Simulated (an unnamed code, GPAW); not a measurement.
## Energy-loss spectra of BiAs (model structure) at finite momentum

What would EELS show for BiAs (model structure) at finite q? The cell was made here by substitution or stacking, whether or not such a phase is known. It was built so: All Sb replaced by Bi in the R-3m structure of SbAs. The cell is first relaxed with the unnamed code.

Main program and level: GPAW 26.7.0; DFT, revPBE, plane-wave PAW (GPAW data sets), scalar-relativistic, RPA, finite momentum transfer.

## Step 1: The structure

Symmetry: R-3m, No. 166, trigonal system. The conventional cell has a = 4.152 Å, b = 4.152 Å, c = 11.177 Å, α = 90.00°, β = 90.00°, γ = 120.00°. Nearest to Bi lie 6 As at 3.04 Å. Nearest to As lie 6 Bi at 3.04 Å. All Sb replaced by Bi in the R-3m structure of SbAs. Farther neighbours are not listed.

## Step 2: Relaxation

The structure was built or cut out here, so it is relaxed before any spectrum is computed.

This step: DFT, revPBE, plane-wave PAW, default files, scalar-relativistic, relaxation (unnamed code).

input.yaml

```yaml
crystal:
  lattice:
    - [2.07594099, 1.19854509, 3.7257438]
    - [-2.07594099, 1.19854509, 3.7257438]
    - [0.0, -2.39709018, 3.7257438]
  atoms:
    - { symbol: Bi, position: [0.5, 0.5, 0.5] }
    - { symbol: As, position: [0.0, 0.0, 0.0] }
kpoints:
  mp_grid: { grid: [7, 7, 7] }
scf:
  occupations: { method: fermi_dirac, width: 0.05 }
hamiltonian:
  xc: revpbe
output:
  forces: true
  stress: true
relax:
  f_tol: 0.02
  max_steps: 50
  cell: {}
```

Started as:

```console
dft run input.yaml --threads 1 --pin off --max-ram 4096MiB --backend cpu --events-out ev --progress --plain --runs-dir out
```

Numbers of over 12 decimals in the logs are rounded to 6 here.

What it wrote:

```text
Engine: dft, aarch64-unknown-linux-gnu
Pseudopotentials: kind: paw
Pseudopotential: Bi, paw, valence charge 15, recommended cutoff 420 eV (normal), Bi.paw
Pseudopotential: As, paw, valence charge 15, recommended cutoff 420 eV (normal), As.paw
Functional definition: revPBE
  parameter kappa = 1.245
  parameter beta = 0.066725
  exchange = pbe_x(kappa = kappa, mu = beta*pi^2/3)
[...]
--- Relaxed structure (4 steps of the walk, 4 accepted, 1 SCFs on fresh bases) ---
  F+E_penalty+E_count = -17267.90995803 eV   max|allowed force component| = 3.287e-31 eV/Å   (the final SCF, on the basis selected at the relaxed cell)
  cell:  # Å, volume = 55.7920 Å³
    - [2.145051, 1.238446, 3.500308]
    - [-2.145051, 1.238446, 3.500308]
    - [0, -2.476892, 3.500308]
  atoms:
    - { symbol: Bi, position: [0.5, 0.5, 0.500000] }
    - { symbol: As, position: [0, 0, 0] }
[key lines of the parts left out:]
SCF converged after 6 iterations
Free energy (F): -17267.909958 eV
Fermi energy:    10.246595 eV
P = ⅓ Tr σ = -0.0037 GPa (-0.037 kbar)
```

It took 9.6 s on 1 thread of Arm Neoverse V2, shared host; peak memory 0.36 GiB.

Relaxation path:

| step | energy less that of the first step (eV) | largest force component (eV/Å) | pressure (GPa) | volume (Å³) |
| --- | --- | --- | --- | --- |
| 1 | 0.0000 | 0.0000 | 0.01 | 55.62 |
| 2 | -0.0518 | 0.0000 | -0.06 | 55.84 |
| 3 | -0.0532 | 0.0000 | 0.09 | 55.70 |
| 4 | -0.0539 | 0.0000 | 0.00 | 55.79 |
| 5* | -0.0540 | 0.0000 | 0.00 | 55.79 |

Relaxation steps marked * repeat the geometry before them on a plane-wave basis chosen anew for their cell, so energy and pressure can jump there.

Forces are held to the 12 operations that the run works with; a distortion that breaks them can't arise in this run.

| cell as run | before | after | change |
| --- | --- | --- | --- |
| a (Å) | 4.430 | 4.288 | -3.2 % |
| b (Å) | 4.430 | 4.288 | -3.2 % |
| c (Å) | 4.430 | 4.288 | -3.2 % |
| α (°) | 55.88 | 60.03 | +7.4 % |
| β (°) | 55.88 | 60.03 | +7.4 % |
| γ (°) | 55.88 | 60.03 | +7.4 % |
| volume (Å³/atom) | 27.81 | 27.90 | +0.3 % |

The relaxed structure:

```xyz
2
Lattice="2.1451 1.2384 3.5003 -2.1451 1.2384 3.5003 0.0000 -2.4769 3.5003" Properties=species:S:1:pos:R:3 pbc="T T T"
Bi    0.0000    0.0000    5.2505
As    0.0000    0.0000    0.0000
```

The relaxation ends with a pressure of 0.00 GPa.

## Step 3: Ground state

First the ground state: is it a metal or has it a gap?

This step: DFT, revPBE, plane-wave PAW (GPAW data sets), scalar-relativistic, ground state (GPAW 26.7.0).

gs.py

```python
from ase import Atoms
from ase.dft.bandgap import bandgap
from gpaw import GPAW, PW, FermiDirac

atoms = Atoms(['Bi', 'As'],
              cell=[[2.14505115, 1.23844586, 3.50030790],
                    [-2.14505115, 1.23844586, 3.50030790],
                    [0.00000000, -2.47689172, 3.50030790]],
              scaled_positions=[[0.50000000, 0.50000000, 0.50000000],
                                [1.00000000, 1.00000000, 1.00000000]],
              pbc=[True, True, True])
atoms.calc = GPAW(mode=PW(500), xc='revPBE', kpts={'size': (6, 6, 6), 'gamma': True},
                  occupations=FermiDirac(0.05), maxiter=150, txt='gs.txt')
print('energy (eV)', atoms.get_potential_energy())
print('Fermi level (eV)', atoms.calc.get_fermi_level())
print('valence electrons', atoms.calc.get_number_of_electrons())
print('gap (eV)', bandgap(atoms.calc, output=None)[0])
print('direct gap (eV)', bandgap(atoms.calc, direct=True, output=None)[0])
atoms.calc.write('gs.gpw')
```

Started as:

```console
OMP_NUM_THREADS=1 python gs.py
```

What it wrote:

```text
__  _  _
 | _ |_)|_||  |
 |__||  | ||/\| - 26.7.0

Versions:
  Python: 3.12.14
  ASE:    3.29.0
  Numpy:  2.5.5
  Scipy:  1.18.1
  Libxc:  7.0.0

Input parameters:
  mode=PW(ecut=500.0),
  kpts=MonkhorstPack(size=(6, 6, 6), gamma=True),
  maxiter=150,
  occupations=Occupations(name='fermi-dirac', width=0.05, fixmagmom=False),
  xc=XC(name='revPBE')

Diagonalizing LCAO Hamiltonian
Converting LCAO to pw mode

       As

[...]
|         11 |        10.114 |     0.000 |
|         12 |        10.114 |     0.000 |

Gap: 0.095 eV
Transition (v -> c):
  (s=0, k=11, n=9, [0.17, 0.00, 0.17]) -> (s=0, k=67, n=10, [0.50, 0.50, 0.50])
Direct/indirect transitions are different
Direct gap: 0.161 eV
Transition at: (s=0, k=3, n=9, [0.00, 0.00, 0.50])

--- standard output ---
energy (eV) -8.643307
Fermi level (eV) 6.480703
valence electrons 20.0
gap (eV) 0.095114
direct gap (eV) 0.161175
[key lines of the parts left out:]
Converged in 9 steps
Free energy:      -8.646916
dipole moment: (-0.000000, -0.000000, -34.845897)  # |e|*Ang
```

Read-outs, printed or worked out from the files:

| Property | Result |
| --- | --- |
| energy | -8.643 eV |
| Fermi energy | 6.481 eV |
| electrons | 20 |

The gap, 0.10 eV, is so small that the occupations stay smeared.

## Step 4: Bands for the response

At the fixed density, many empty bands are solved on the mesh of the response, since the spectrum sums over them.

This step: DFT, revPBE, plane-wave PAW (GPAW data sets), scalar-relativistic, bands at fixed density (GPAW 26.7.0).

nscf.py

```python
from ase.dft.bandgap import bandgap
from gpaw import GPAW, FermiDirac

calc = GPAW('gs.gpw').fixed_density(kpts={'size': (12, 12, 12), 'gamma': True}, nbands=44, convergence={'bands': 38},
                                    occupations=FermiDirac(0.05), txt='nscf.txt')
print('gap (eV)', bandgap(calc, output=None)[0])
print('direct gap (eV)', bandgap(calc, direct=True, output=None)[0])
print('top band over the Fermi level (eV)', min(calc.get_eigenvalues(kpt=k)[37] for k in range(len(calc.get_ibz_k_points()))) - calc.get_fermi_level())
calc.write('full.gpw', mode='all')
```

Started as:

```console
OMP_NUM_THREADS=1 python nscf.py
```

What it wrote:

```text
Diagonalizing LCAO Hamiltonian
Converting LCAO to pw mode
convergence criteria:
- Maximum integral of absolute [eigenst]ate change: 4e-08 eV^2 / valence electron
maximum number of iterations: 150

SCF iterations
|iter     |      energy | eigst |  dens |
|iter:   1||             | +3.58 |       |
|iter:   2||             | +2.15 |       |
|iter:   3||             | +1.13 |       |
[...]
|iter:  13||             | -6.80 |       |
|iter:  14||             | -7.29 |       |
|iter:  15||             | -7.74c|       |
SCF steps: 15
  __  _  _
 | _ |_)|_||  |
 |__||  | ||/\| - 26.7.0

Versions:
  Python: 3.12.14
  ASE:    3.29.0
  Numpy:  2.5.5
  Scipy:  1.18.1
  Libxc:  7.0.0

Input parameters:
  mode=PW(ecut=500.0),
  convergence={'bands': 38},
  gpts=array([24, 24, 24]),
  kpts=MonkhorstPack(size=(12, 12, 12), gamma=True),
  maxiter=150,
  nbands=44,
  occupations=Occupations(name='fermi-dirac', width=0.05, fixmagmom=False),
  parallel={},
  xc=XC(name='revPBE')

--- standard output ---
gap (eV) 0.094343
direct gap (eV) 0.161175
top band over the Fermi level (eV) 28.386665
```

## Step 5: Loss at finite momentum

The inverse dielectric function at finite momentum is what electrons and inelastic X-rays measure.

This step: DFT, revPBE, plane-wave PAW (GPAW data sets), scalar-relativistic, RPA, finite momentum transfer (GPAW 26.7.0).

eels.py

```python
import numpy as np
from gpaw.response.df import DielectricFunction

df = DielectricFunction('full.gpw', frequencies={'type': 'nonlinear', 'domega0': 0.03, 'omega2': 8},
                        ecut=50,
                        eta=0.2,
                        nbands=38,
                        txt='df.txt')
for i, q_c in enumerate([[0.0833333333, 0.0000000000, 0.0000000000], [0.1666666667, 0.0000000000, 0.0000000000], [0.3333333333, 0.0000000000, 0.0000000000], [0.5000000000, 0.0000000000, 0.0000000000]]):
    df.get_eels_spectrum(xc='RPA', q_c=np.array(q_c), filename=f'eels_{i}.csv')
```

Started as:

```console
OMP_NUM_THREADS=1 python eels.py
```

What it wrote:

```text
Using integrator: PointIntegrator
NonLinearFrequencyDescriptor(from 0.000 to 56.140 eV, 480 points)
Nonperiodic BCs:  [False False False]
Using integrator: PointIntegrator
NonLinearFrequencyDescriptor(from 0.000 to 56.140 eV, 480 points)
Nonperiodic BCs:  [False False False]
Using integrator: PointIntegrator

Calculating chi0 body with:
    Ground state adapter containing:
    Number of spins: 1
    Number of kpoints: 1728
    Number of irreducible kpoints: 476
    Number of completely occupied states: 7
    Number of partially occupied states: 13

    Linear response parametrization:
    q_c: [0.0833333333, 0.0, 0.0]
    Number of frequency points: 480
    Planewave cutoff: 50.0
    Number of bands: 38
    Number of planewaves: 55
    Broadening (eta): 0.2

Integrating chi0 body.

Symmetries of q_c:
    Direct symmetries (Uq -> q): 1
    Indirect symmetries (TUq -> q): 0
In total 1 allowed symmetries.

  ( 1  0  0)
  ( 0  1  0)
  ( 0  0  1)

1728 groups of equivalent kpoints. 0.0% reduction.

Integral kind: spectral function
```

Numbers from this step:

```
centre of weight of the strongest loss peak in the window : 16.09 eV
```

The loss function −Im 1/ε(q,E) has structure finer than the step of the table below, so its rows give means over 2 eV, whole bins alone (the curve runs from 0 to 28.4 eV). Peaks (eV: height): q = 0.15 Å⁻¹ 15.1: 2.88, 17.6: 2.42; q = 0.30 Å⁻¹ 15.5: 2.37, 17.9: 2.48; q = 0.60 Å⁻¹ 18.7: 2.16; q = 0.90 Å⁻¹ 19.7: 1.76.

The momentum lies along (0.82, 0.47, 0.33); shown as far as the bands summed reach, 28 eV; sum at mesh points, not converged in k. Loss function −Im 1/ε(q,E) against energy loss; means over each step:

| energy loss (eV) | q = 0.15 Å⁻¹ | q = 0.30 Å⁻¹ | q = 0.60 Å⁻¹ | q = 0.90 Å⁻¹ |
| --- | --- | --- | --- | --- |
| 2 | 0.00962 | 0.0141 | 0.0161 | 0.0142 |
| 4 | 0.0429 | 0.0320 | 0.0492 | 0.0581 |
| 6 | 0.299 | 0.235 | 0.0826 | 0.122 |
| 8 | 0.257 | 0.354 | 0.461 | 0.279 |
| 10 | 0.424 | 0.418 | 0.506 | 0.510 |
| 12 | 0.913 | 0.841 | 0.595 | 0.493 |
| 14 | 1.90 | 1.66 | 1.10 | 0.653 |
| 16 | 2.14 | 2.08 | 1.52 | 0.901 |
| 18 | 2.04 | 2.08 | 2.03 | 1.32 |
| 20 | 0.923 | 1.00 | 1.42 | 1.66 |
| 22 | 0.376 | 0.444 | 0.761 | 1.29 |
| 24 | 0.412 | 0.439 | 0.506 | 0.730 |
| 26 | 0.443 | 0.435 | 0.445 | 0.542 |

## Step 6: What came out

```
centre of weight of the strongest loss peak in the window (loss at finite momentum, q = 0.15 per Å) : 16.1 eV
```

**Reading.** At q = 0.15 Å⁻¹ the loss function has distinct maxima near 5.9 eV, 15.2 eV and 17.7 eV. Heights and fine structure depend on the k-mesh and the broadening typed. Spin-orbit coupling is left out although heavy atoms are present. The window ends at 28 eV, and stronger loss can lie above it. 

[Machine, clock and banner lines and Python warnings are left out of the logs.]

[Logs are printed without paths, hosts, clocks, repeated set-up lines and the standing remarks that a program may print on its own settings, such as how far it seeks lower states.]

[Hosts, paths, dates, database ids (printed as entryN), source tags and the programs' standing remarks are cut or masked in the printed files.]
